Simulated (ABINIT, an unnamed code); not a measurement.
## Quasiparticle gap of MgTe (Fm-3m) in ABINIT

Aim: the G0W0 gap of MgTe (Fm-3m) on LDA, step by step.

Main program and level: ABINIT 10.8.3; LDA and many-body steps on it, plane waves.

This is a report of a sequence of runs, with most program output left out.

### 1. Set-up

It takes space group Fm-3m (No. 225, cubic). The conventional cell has a = 5.945 Å, b = 5.945 Å, c = 5.945 Å, α = 90.00°, β = 90.00°, γ = 90.00°. Nearest to Mg lie 6 Te at 2.97 Å. Nearest to Te lie 6 Mg at 2.97 Å. Farther neighbours and most contacts between anions are not listed.

Coordinates:

```cif
data_structure
_symmetry_space_group_name_H-M 'P 1'
_symmetry_Int_Tables_number 1
_cell_length_a 4.2036
_cell_length_b 4.2036
_cell_length_c 4.2036
_cell_angle_alpha 60.000
_cell_angle_beta 60.000
_cell_angle_gamma 60.000
_cell_volume 52.52
loop_
_atom_site_label
_atom_site_type_symbol
_atom_site_fract_x
_atom_site_fract_y
_atom_site_fract_z
_atom_site_occupancy
Mg1 Mg 0.00000 0.00000 0.00000 1
Te2 Te 0.50000 0.50000 0.50000 1
```

The cell and positions are those that the Materials Project relaxed with its own functionals (PBE, PBE+U or r2SCAN), kept fixed. This is not the form that MgTe usually takes at ambient conditions. Spin-orbit coupling is left out unless a step names it.

### 2. Ground state

This step: ABINIT 10.8.3; DFT, LDA, plane waves, norm-conserving pseudopotentials.

The ground-state density comes first.

File run.abi:

```
acell 3*1.0 Angstrom
rprim 
  -0.000000000000 2.972395220000 2.972395220000
  2.972395220000 -0.000000000000 2.972395220000
  2.972395220000 2.972395220000 -0.000000000000
ntypat 2
znucl 12 52
natom 2
typat 1 2
xred 
  0.000000000000 0.000000000000 0.000000000000
  0.500000000000 0.500000000000 0.500000000000
pp_dirpath "pseudos"
pseudos "Mg.upf, Te.upf"
ecut 38
ngkpt 6 6 6
nshiftk 1
shiftk 0 0 0
kptopt 1
chksymbreak 0
nband 18
occopt 1
tolvrs 1e-10
nstep 60
prtwf 0
optforces 0
optstress 0
indata_prefix "in"
outdata_prefix "out"
tmpdata_prefix "tmp"
```

The run is started by

```sh
> OMP_NUM_THREADS=1 mpirun -n 4 abinit run.abi > log
```

It took 9.7 s on 4 MPI ranks of Intel Xeon Platinum 8488C (Sapphire Rapids), shared host; peak memory 0.39 GiB; 37 s of CPU time.

This step gave:

```
total energy               : -4461.9281 eV
gap                        : 0.3532 eV
k of the valence top       : 0, 0, 0
k of the conduction bottom : 0.5, 0.5, 0
least direct gap           : 1.995 eV
```

The gap is indirect, with the least direct gap 1.64 eV higher.

### 3. Bands along the symmetry lines

The cheap functional maps the bands first; the places of the edges decide which points the dearer methods must see.

File run.abi:

```
acell 3*1.0 Angstrom
rprim 
  -0.000000000000 2.972395220000 2.972395220000
  2.972395220000 -0.000000000000 2.972395220000
  2.972395220000 2.972395220000 -0.000000000000
ntypat 2
znucl 12 52
natom 2
typat 1 2
xred 
  0.000000000000 0.000000000000 0.000000000000
  0.500000000000 0.500000000000 0.500000000000
pp_dirpath "pseudos"
pseudos "Mg.upf, Te.upf"
ecut 38
iscf -2
irdden 1
kptopt 0
nkpt 50
kpt 
  0.00000000 0.00000000 0.00000000
  0.06250000 0.00000000 0.06250000
  0.12500000 0.00000000 0.12500000
  0.18750000 0.00000000 0.18750000
  0.25000000 0.00000000 0.25000000
  0.31250000 0.00000000 0.31250000
  0.37500000 0.00000000 0.37500000
  0.43750000 0.00000000 0.43750000
  0.50000000 0.00000000 0.50000000
  0.51562500 0.03125000 0.51562500
  0.53125000 0.06250000 0.53125000
  0.54687500 0.09375000 0.54687500
  0.56250000 0.12500000 0.56250000
  0.57812500 0.15625000 0.57812500
  0.59375000 0.18750000 0.59375000
  0.60937500 0.21875000 0.60937500
  0.62500000 0.25000000 0.62500000
  0.37500000 0.37500000 0.75000000
  0.32812500 0.32812500 0.65625000
  0.28125000 0.28125000 0.56250000
  0.23437500 0.23437500 0.46875000
  0.18750000 0.18750000 0.37500000
  0.14062500 0.14062500 0.28125000
  0.09375000 0.09375000 0.18750000
  0.04687500 0.04687500 0.09375000
  0.00000000 0.00000000 0.00000000
  0.06250000 0.06250000 0.06250000
  0.12500000 0.12500000 0.12500000
  0.18750000 0.18750000 0.18750000
  0.25000000 0.25000000 0.25000000
  0.31250000 0.31250000 0.31250000
  0.37500000 0.37500000 0.37500000
  0.43750000 0.43750000 0.43750000
  0.50000000 0.50000000 0.50000000
  0.50000000 0.46875000 0.53125000
  0.50000000 0.43750000 0.56250000
  0.50000000 0.40625000 0.59375000
  0.50000000 0.37500000 0.62500000
  0.50000000 0.34375000 0.65625000
  0.50000000 0.31250000 0.68750000
  0.50000000 0.28125000 0.71875000
  0.50000000 0.25000000 0.75000000
  0.50000000 0.21875000 0.71875000
  0.50000000 0.18750000 0.68750000
  0.50000000 0.15625000 0.65625000
  0.50000000 0.12500000 0.62500000
  0.50000000 0.09375000 0.59375000
  0.50000000 0.06250000 0.56250000
  0.50000000 0.03125000 0.53125000
  0.50000000 0.00000000 0.50000000
istwfk *1
nband 20
nbdbuf 2
tolwfr 1e-08
nstep 40
prtwf 0
prtvol 0
indata_prefix "in"
outdata_prefix "out"
tmpdata_prefix "tmp"
```

The job ended after 14 s (4 MPI ranks; peak memory 0.36 GiB; 55 s of CPU time).

Numbers from this step:

```yaml
gap: 0.3483 eV
k_of_the_valence_top: 0.0469, 0.0469, 0.0938
k_of_the_conduction_bottom: 0.5, 0, 0.5
least_direct_gap: 1.995 eV
```

The gap is 0.348 eV, −0.005 eV from the run before at this level.

Electronic bands along the path, in eV, zero at the top of the highest filled band:

| point | band 10 | band 11 | band 12 | band 13 | band 14 | band 15 | band 16 | band 17 |
| --- | --- | --- | --- | --- | --- | --- | --- | --- |
| Γ | -11.49 | 0.00 | 0.00 | 0.00 | 1.99 | 6.07 | 6.07 | 6.07 |
| halfway | -10.87 | -2.62 | -1.08 | -1.08 | 2.54 | 4.07 | 6.41 | 7.99 |
| X | -10.05 | -4.08 | -1.81 | -1.81 | 0.35 | 3.11 | 9.97 | 9.97 |
| halfway | -10.04 | -3.97 | -2.47 | -1.72 | 0.91 | 3.68 | 8.57 | 9.43 |
| U | -10.05 | -3.64 | -3.39 | -1.44 | 1.67 | 5.22 | 7.11 | 8.40 |
| jump to K | -10.05 | -3.64 | -3.39 | -1.44 | 1.67 | 5.22 | 7.11 | 8.40 |
| halfway | -10.81 | -3.20 | -1.59 | -0.20 | 4.28 | 4.83 | 5.11 | 5.89 |
| Γ | -11.49 | 0.00 | 0.00 | 0.00 | 1.99 | 6.07 | 6.07 | 6.07 |
| halfway | -11.02 | -2.98 | -0.28 | -0.28 | 3.34 | 5.38 | 5.38 | 6.40 |
| L | -10.38 | -4.86 | -0.50 | -0.50 | 3.11 | 4.43 | 4.43 | 6.01 |
| halfway | -10.20 | -4.38 | -2.16 | -1.24 | 3.21 | 4.29 | 6.34 | 7.86 |
| W | -10.01 | -3.22 | -3.22 | -2.76 | 3.19 | 5.24 | 6.44 | 6.44 |
| halfway | -10.03 | -3.86 | -2.39 | -2.34 | 1.56 | 4.12 | 7.36 | 9.23 |
| X | -10.05 | -4.08 | -1.81 | -1.81 | 0.35 | 3.11 | 9.97 | 9.97 |

### 4. Empty states on the mesh, 4×4×4 mesh, 185 bands

The sums over transitions need many empty states on a uniform mesh; this step solves for them.

File run.abi:

```
acell 3*1.0 Angstrom
rprim 
  -0.000000000000 2.972395220000 2.972395220000
  2.972395220000 -0.000000000000 2.972395220000
  2.972395220000 2.972395220000 -0.000000000000
ntypat 2
znucl 12 52
natom 2
typat 1 2
xred 
  0.000000000000 0.000000000000 0.000000000000
  0.500000000000 0.500000000000 0.500000000000
pp_dirpath "pseudos"
pseudos "Mg.upf, Te.upf"
ecut 38
ngkpt 4 4 4
nshiftk 1
shiftk 0 0 0
kptopt 1
chksymbreak 0
iscf -2
irdden 1
istwfk *1
nband 185
nbdbuf 16
tolwfr 1e-09
nstep 60
prtvol 0
indata_prefix "in"
outdata_prefix "out"
tmpdata_prefix "tmp"
```

Elapsed: 52 s, on 4 MPI ranks; peak memory 0.43 GiB.

This step gave:

```yaml
gap: 0.3532 eV
k_of_the_valence_top: 0, 0, 0
k_of_the_conduction_bottom: 0.5, 0.5, 0
least_direct_gap: 1.995 eV
k_points_computed: 8
lowest_point_of_the_top_converged_band_above_the_valence_top: 108.7220 eV
```

On this mesh the gap is 0.353 eV.

### 5. Screening, 4×4×4 mesh, 169 bands, screening to 217.7 eV

The RPA dielectric matrix is built and inverted for each q.

This step: RPA screening on LDA, plane waves, norm-conserving pseudopotentials.

Changes to run.abi since step 4:

```diff
@@ -20,10 +20,11 @@
 chksymbreak 0
-iscf -2
-irdden 1
 istwfk *1
-nband 185
-nbdbuf 16
-tolwfr 1e-09
-nstep 60
-prtvol 0
+occopt 1
+irdwfk 1
+optdriver 3
+nband 169
+ecuteps 8
+inclvkb 2
+awtr 1
+symchi 1
 indata_prefix "in"
```

Run time: 60 s. Hardware: 4 MPI ranks; peak memory 1.4 GiB; 3.9 min of CPU time.

Numbers from this step:

```yaml
eps_infinity_with_local_fields_on_this_mesh_along_the_program_s_q_direction: 13.82
the_same_without_local_fields: 15.76
plasma_frequency: 26.13 eV
plane_waves_in_the_screening_matrix: 387
```

Local fields lower ε∞ by 12 %. On a Γ-centred mesh this coarse the value itself is usually too large, while a short band sum pulls it down.

### 6. Self-energy, 4×4×4 mesh, 169 bands, screening to 217.7 eV

The self-energy is evaluated for the states that the input lists, and the levels follow from it, in one-shot runs by the linearised quasiparticle equation.

This step: G0W0 on LDA, plane waves, norm-conserving pseudopotentials.

Changes to run.abi since step 5:

```diff
@@ -23,8 +23,17 @@
 irdwfk 1
-optdriver 3
+optdriver 4
 nband 169
+gwcalctyp 0
+ecutsigx 38
+symsigma 1
+nkptgw 2
+kptgw 
+  0.0000000000 0.0000000000 0.0000000000
+  0.5000000000 0.5000000000 0.0000000000
+bdgw 
+  11 17
+  12 15
 ecuteps 8
-inclvkb 2
-awtr 1
-symchi 1
+irdscr 1
+ppmodel 1
 indata_prefix "in"
```

Run time: 30 s. Hardware: 4 MPI ranks; peak memory 1.5 GiB; 2 min of CPU time.

This step gave:

```yaml
g0w0_gap_on_the_points_computed: 1.759 eV
starting_gap_on_the_mesh: 0.3532 eV
k_of_the_valence_top: 0, 0, 0
k_of_the_conduction_bottom: 0.5, 0.5, 0
z_at_the_valence_top: 0.79
z_at_the_conduction_bottom: 0.801
least_direct_g0w0_gap_on_the_computed_points: 3.373 eV
```

The gap on the mesh goes from 0.35 eV to 1.76 eV, a correction of +1.41 eV.

Limits: finite bands, cutoff and mesh; exchange with frozen shells missing; no spin-orbit coupling; coarse k mesh. v1 is the top filled band, c1 the lowest empty one. Levels before and after the correction, in eV, zero at the valence-band top of each column:

|  | conduction bottom | valence top |
| --- | --- | --- |
| Kohn-Sham | 0.35 | 0.00 |
| G0W0 | 1.76 | 0.00 |

|  | level | energy (eV) |
| --- | --- | --- |
| Kohn-Sham | Γ v3-v1 | 0.000 |
| Kohn-Sham | Γ c1 | 1.995 |
| Kohn-Sham | Γ c2-c4 | 6.071 |
| Kohn-Sham | (0.5 0.5 0) v2-v1 | -1.807 |
| Kohn-Sham | (0.5 0.5 0) c1 | 0.353 |
| Kohn-Sham | (0.5 0.5 0) c2 | 3.115 |
| G0W0 | Γ v3-v1 | 0.000 |
| G0W0 | Γ c1 | 3.373 |
| G0W0 | Γ c2-c4 | 7.516 |
| G0W0 | (0.5 0.5 0) v2-v1 | -1.777 |
| G0W0 | (0.5 0.5 0) c1 | 1.759 |
| G0W0 | (0.5 0.5 0) c2 | 4.435 |

### 7. Where the time went

Times are wall times on 4 MPI ranks of Intel Xeon Platinum 8488C (Sapphire Rapids), shared host, good to a factor of about two.

| step | time | share | memory (GiB) |
| --- | --- | --- | --- |
| ground state | 9.7 s | 6 % | 0.39 |
| bands along the symmetry lines | 14 s | 9 % | 0.36 |
| empty states on the mesh | 52 s | 31 % | 0.43 |
| screening | 60 s | 36 % | 1.4 |
| self-energy | 30 s | 18 % | 1.5 |

### 8. What came out

```json
{
 "LDA gap": "0.35 eV, indirect",
 "G0W0 gap on the mesh": "1.76 eV",
 "GW settings": "4×4×4 mesh, 169 bands, screening to 217.7 eV, Godby-Needs plasmon pole",
 "known limits": "not at the basis limit; exchange with frozen shells missing; no spin-orbit coupling; coarse k mesh"
}
```

G0W0 moves the gap on the mesh from 0.35 eV to 1.76 eV (+1.41 eV), with Z of 0.79 and 0.80 at the edges. Local fields lower the RPA ε∞ on this mesh from 15.76 to 13.82; a Γ-centred mesh this coarse tends to raise both, most where the direct gap is narrow, while a short band sum lowers them. Only 2 of the mesh's irreducible points were corrected, so a valley elsewhere could overtake. Bands and cutoff are finite, so the gap is not at the basis limit. The miss can reach some tenths of an eV and take either sign; the mesh is an error of its own. In the G0W0 run levels were corrected at 2 k points alone, so a gap called «on the mesh» is the least over those, and an edge elsewhere would be missed. The 4×4×4 mesh is coarse for this cell, which bears on the long-range parts of exchange and screening. The norm-conserving file of at least one element keeps a d shell over frozen s and p shells of the same row. Exchange with those shells is missing from the self-energy, an error of 0.3 to 0.9 eV in cases checked, whose sign depends on which edge lies on those atoms. The many-body steps are scalar-relativistic: spin-orbit coupling is not in them.

[Paths, hosts, dates, memory and timing lines, banners, echoed tables and standing remarks are left out of the program output.]

[Logs are printed without paths, hosts, clocks, repeated set-up lines and the standing remarks that a program may print on its own settings, such as how far it seeks lower states.]

[Runs of the session that timed out or met a known fault of the program may be left out.]

[Hosts, paths, dates, database ids (printed as entryN), source tags and the programs' standing remarks are cut or masked in the printed files.]

[G0W0 gaps are taken among the corrected bands and points alone; a level outside them can change the order at an edge.]

[Where the unnamed code stands beside ABINIT at settings called matched, ABINIT's density can come from a denser mesh and the files from another edition; pairs whose starting gaps differed by over 0.03 eV were left out, so agreement reads better than it is.]
